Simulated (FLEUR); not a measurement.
# HoBi: parallel and opposed starts, part 3 of 3

Aim: find out whether HoBi carries moments, and which collinear order costs least.

FLEUR MaX-R8.1; PBE with U = 6 eV on Ho f; all-electron FLAPW, Dirac cores, scalar-relativistic bands.

So far, largest spin moment in the muffin-tin sphere (μB): step 2 (start 1: ferro +) 4.00; step 3 (order 2, typed as antiferro q=(0,0,1/2) +-) 4.02; step 4 (run 3 (antiferro q=(0,1/2,1/2) +-)) 4.01.

## Step 6: Spin–orbit coupling, moments along [001]

Level of this step: PBE with U = 6 eV on Ho f; all-electron FLAPW, Dirac cores, scalar-relativistic bands with spin-orbit coupling (FLEUR).

Spin–orbit coupling ties the spins to the lattice and lets orbital moments form.

A new self-consistent run of the start antiferro q=(0,0,1/2) +-, with the moments along z. Here n_mmp_mat seeds f states of whole m by Hund's three rules. The k list default-1 (kpts.xml, not shown) is a Γ-centred 10×10×5 mesh.

The input, inp.xml:

```
<?xml version="1.0" encoding="UTF-8" standalone="no"?>
<fleurInput fleurInputVersion="0.39">
   <comment>
      HoBi
   </comment>
   <calculationSetup>
      <cutoffs Kmax="3.6" Gmax="10.8" GmaxXC="10.8" numbands="152"/>
      <scfLoop itmax="120" minDistance="0.0001" maxIterBroyd="15" imix="Anderson" alpha="0.05" precondParam="0.0" spinf="2.0" sdNocoIR="T"/>
      <coreElectrons ctail="T" frcor="F" kcrel="0" coretail_lmax="0"/>
      <xcFunctional name="pbe" relativisticCorrections="F"/>
      <magnetism jspins="2"/>
      <soc l_soc="T" theta="0.0" phi="0.0" spav="F"/>
      <expertModes spex="0" secvar="F"/>
      <geometryOptimization l_f="F" forcealpha="1.0" forcemix="BFGS" epsdisp="0.00001" epsforce="0.00001"/>
      <ldaU l_linMix="F" mixParam="0.05" spinf="1.0"/>
   </calculationSetup>
   <cell>
      <bzIntegration valenceElectrons="72.0" mode="hist" fermiSmearingEnergy="0.0055124">
         <kPointListSelection listName="default-1"/>
         <xi:include xmlns:xi="http://www.w3.org/2001/XInclude" href="kpts.xml"> </xi:include>
      </bzIntegration>
      <xi:include xmlns:xi="http://www.w3.org/2001/XInclude" href="sym.xml"> </xi:include>
      <bulkLattice scale="1.0">
         <bravaisMatrix>
            <row-1>    0.0000000000000000     5.8846071520043992     5.8846071520043992</row-1>
            <row-2>    5.8846071520043992     0.0000000000000000     5.8846071520043992</row-2>
            <row-3>   11.7692143040087984    11.7692143040087984     0.0000000000000000</row-3>
         </bravaisMatrix>
      </bulkLattice>
   </cell>
   <atomSpecies>
      <species name="Holmium (H4.001" element="Ho" atomicNumber="67">
         <mtSphere radius="2.8" gridPoints="925" logIncrement="0.014"/>
         <atomicCutoffs lmax="10" lnonsphr="8"/>
         <electronConfig flipSpins="F">
            <coreConfig>(1s1/2) (2s1/2) (2p1/2) (2p3/2) (3s1/2) (3p1/2) (3p3/2) (4s1/2) (3d3/2) (3d5/2) (4p1/2) (4p3/2) (4d3/2) (4d5/2)</coreConfig>
            <valenceConfig>(5s1/2) (5p1/2) (5p3/2) (6s1/2) (4f5/2) (4f7/2)</valenceConfig>
            <stateOccupation state="(4f5/2)" spinUp="3.0" spinDown="1.7142857142857"/>
            <stateOccupation state="(4f7/2)" spinUp="4.0" spinDown="2.2857142857143"/>
         </electronConfig>
         <energyParameters s="6" p="6" d="5" f="4"/>
         <ldaU l="3" U="6.0" J="0.0" l_amf="F"/>
         <lo type="SCLO" l="0" n="5" eDeriv="0"/>
         <lo type="SCLO" l="1" n="5" eDeriv="0"/>
      </species>
      <species name="Holmium (H-4.001" element="Ho" atomicNumber="67">
         <mtSphere radius="2.8" gridPoints="925" logIncrement="0.014"/>
         <atomicCutoffs lmax="10" lnonsphr="8"/>
         <electronConfig flipSpins="F">
            <coreConfig>(1s1/2) (2s1/2) (2p1/2) (2p3/2) (3s1/2) (3p1/2) (3p3/2) (4s1/2) (3d3/2) (3d5/2) (4p1/2) (4p3/2) (4d3/2) (4d5/2)</coreConfig>
            <valenceConfig>(5s1/2) (5p1/2) (5p3/2) (6s1/2) (4f5/2) (4f7/2)</valenceConfig>
            <stateOccupation state="(4f5/2)" spinUp="1.7142857142857" spinDown="3.0"/>
            <stateOccupation state="(4f7/2)" spinUp="2.2857142857143" spinDown="4.0"/>
         </electronConfig>
         <energyParameters s="6" p="6" d="5" f="4"/>
         <ldaU l="3" U="6.0" J="0.0" l_amf="F"/>
         <lo type="SCLO" l="0" n="5" eDeriv="0"/>
         <lo type="SCLO" l="1" n="5" eDeriv="0"/>
      </species>
      <species name="Bismuth (Bi)" element="Bi" atomicNumber="83">
         <mtSphere radius="2.8" gridPoints="925" logIncrement="0.015"/>
         <atomicCutoffs lmax="10" lnonsphr="8"/>
         <electronConfig flipSpins="F">
            <coreConfig>(1s1/2) (2s1/2) (2p1/2) (2p3/2) (3s1/2) (3p1/2) (3p3/2) (4s1/2) (3d3/2) (3d5/2) (4p1/2) (4p3/2) (5s1/2) (4d3/2) (4d5/2) (5p1/2) (5p3/2) (4f5/2) (4f7/2)</coreConfig>
            <valenceConfig>(6s1/2) (5d3/2) (5d5/2) (6p1/2) (6p3/2)</valenceConfig>
            <stateOccupation state="(6p1/2)" spinUp="0.500000" spinDown="0.500000"/>
            <stateOccupation state="(6p3/2)" spinUp="1.000000" spinDown="1.000000"/>
         </electronConfig>
         <energyParameters s="6" p="6" d="6" f="5"/>
         <lo type="SCLO" l="2" n="5" eDeriv="0"/>
      </species>
   </atomSpecies>
   <atomGroups>
      <atomGroup species="Holmium (H4.001">
         <relPos label="                   1">.0000000000 .0000000000 .0000000000</relPos>
         <force calculate="T" relaxXYZ="TTT"/>
      </atomGroup>
      <atomGroup species="Holmium (H-4.001">
         <relPos label="                   2">.0000000000 .0000000000 1.000/2.000</relPos>
         <force calculate="T" relaxXYZ="TTT"/>
      </atomGroup>
      <atomGroup species="Bismuth (Bi)">
         <relPos label="                   3">1.000/2.000 1.000/2.000 1.000/4.000</relPos>
         <relPos label="                   4">1.000/2.000 1.000/2.000 -1.000/4.000</relPos>
         <force calculate="T" relaxXYZ="TTT"/>
      </atomGroup>
   </atomGroups>
   <output dos="F" band="F" slice="F">
      <bandDOS minEnergy="-.5*Htr" maxEnergy="0.5*Htr" sigma="0.015" storeEVData="T"/>
      <plotting iplot="0" polar="F">
         <plot TwoD="T" vec1="  1.0  0.0  0.0" vec2="  0.0  1.0  0.0" vec3="  0.0  0.0  1.0" zero="  0.0  0.0  0.0" file="plot"/>
      </plotting>
      <moessbauerParams electricFieldGradient="F" isomerShift="F" coreHyperfine="F" valenceHyperfine="F"/>
   </output>
</fleurInput>
```

The input, crystal.txt:

```
HoBi
&input film=F cartesian=F /
0.00000000000  3.11400000000  3.11400000000
3.11400000000  0.00000000000  3.11400000000
6.22800000000  6.22800000000  0.00000000000
1.8897261246
1.0 1.0 1.0

4
67 0.00000000000  0.00000000000  0.00000000000 : 4.001
67 0.00000000000  0.00000000000  0.50000000000 : -4.001
83 0.50000000000  0.50000000000  0.25000000000
83 0.50000000000  0.50000000000  0.75000000000

&soc 0.0000000 0.0000000 /
&kpt div1=10 div2=10 div3=5 gamma=T /
```

Run with:

```bash
$ OMP_NUM_THREADS=1 inpgen -f crystal.txt > inpgen.log  # inp.xml is then edited as shown
$ OMP_NUM_THREADS=1 mpirun -n 4 fleur_MPI > fleur.log
```

The program printed:

```text
[banner, memory and clock lines left out]
Welcome to FLEUR        (www.flapw.de)
      MaX-Release 8.1          (www.max-centre.eu)

 ========== k-point set info ==========
 Selected k-point list: default-1
 k-point list type: mesh
 10 x 10 x 5
 Number of k points: 252

 [... set-up left out ...]
 Iteration:     1   Distance:      29.40365138 me/bohr^3
 Iteration:     2   Distance:      25.24943940 me/bohr^3
 Iteration:     3   Distance:      23.37358011 me/bohr^3
 Iteration:     4   Distance:      18.55215897 me/bohr^3
 Iteration:     5   Distance:      18.80164472 me/bohr^3
 Iteration:     6   Distance:      16.12985392 me/bohr^3
 Iteration:     7   Distance:      16.06659336 me/bohr^3
 Invalid elements in DFT+U matrix after mixing:
 Reset of history
 Iteration:     8   Distance:      20.36305925 me/bohr^3
[... lines left out ...]
[... 28 iterations left out ...]
[... lines left out ...]
 Iteration:    43   Distance:       0.08263780 me/bohr^3
 Iteration:    44   Distance:       0.08301098 me/bohr^3
 Iteration:    45   Distance:       0.08388075 me/bohr^3
 Iteration:    46   Distance:       0.08276066 me/bohr^3
 Iteration:    47   Distance:       0.08572227 me/bohr^3
 Iteration:    48   Distance:       0.08705878 me/bohr^3

--- out.xml (last complete iteration) ---
<iteration numberForCurrentRun="   48" overallNumber="   48">
         [... left out ...]
         <bandgap value="0.0000000193" units="eV"/>
         <sumValenceSingleParticleEnergies value="-20.3943727161" units="Htr"/>
         <FermiEnergy value="0.2917251301" units="Htr"/>
         [... left out ...]
         <magneticMomentsInMTSpheres units="muBohr">
            <globalMagMoment atomType="1" vec="0.00000   0.00000   3.90496"/>
            <globalMagMoment atomType="2" vec="0.00000   0.00000  -3.90494"/>
            <globalMagMoment atomType="3" vec="0.00000   0.00000   0.00000"/>
         </magneticMomentsInMTSpheres>
         <orbitalMomentsInMTSpheres units="muBohr">
            <globalMagMoment atomType="1" vec="0.00286   0.00286   5.92012"/>
            <globalMagMoment atomType="2" vec="-0.00283  -0.00283  -5.92012"/>
            <globalMagMoment atomType="3" vec="0.00000   0.00000   0.00000"/>
         </orbitalMomentsInMTSpheres>
         [... left out ...]
         <totalEnergy value="   -68420.3806467896" units="Htr">
            <sumOfEigenvalues value="   -42242.9385366394">
               <coreElectrons value="-42222.5441639234"/>
               <valenceElectrons value="-20.3943727161"/>
            </sumOfEigenvalues>
         [... left out ...]
            <freeEnergy value="-68420.3870028123"/>
            <extrapolationTo0K value="-68420.3838248010"/>
         </totalEnergy>
         [... left out ...]
         <ldaUDensityMatrixConvergence>
            <distance spin="1" distance="0.007529"/>
            <distance spin="2" distance="0.007540"/>
         </ldaUDensityMatrixConvergence>
         <densityConvergence units="me/bohr^3">
            <chargeDensity spin="1" distance="0.0608466685"/>
            <chargeDensity spin="2" distance="0.0608393361"/>
            <overallChargeDensity distance="0.0850191350"/>
            <spinDensity distance="0.0870587759"/>
         </densityConvergence>
      </iteration>
```

It took 1.7 h on 4 MPI ranks of Arm Neoverse V1, shared host; peak memory 2.3 GiB.

The run was cut off at its time limit.

After 48 cycles the density distance stands at 0.087 me/bohr³, above the threshold of 0.0001.

## Step 7: What came out

* lowest state found: antiferromagnetic (typed antiferro q=(0,0,1/2) +-)
* largest site spin moment: 4.02 μB
* next finished state: antiferromagnetic, 1.74 meV a seeded atom higher

In words: The lowest state found is antiferromagnetic, reached from the start antiferro q=(0,0,1/2) +-, with moments up to 4.02 μB. The two lowest states lie so close that the mesh, the functional or spin–orbit coupling could swap them. The self-consistent run with spin–orbit coupling gave no result. This is the lowest of 3 finished starts, no proof of the ground state. Open f shells have many stationary orbital fillings, so the state need not be the lowest, and spin-only moments miss the orbital part.

[Logs and program files are shortened in this print: banners, set-up blocks, solver, clock and traceback lines can be left out without a mark of their own.]

[Logs are printed without paths, hosts, clocks, repeated set-up lines and the standing remarks that a program may print on its own settings, such as how far it seeks lower states.]

[Hosts, paths, dates, database ids (printed as entryN), source tags and the programs' standing remarks are cut or masked in the printed files.]

[Where a cell is said to come from a database of computed structures, the database is the Materials Project.]
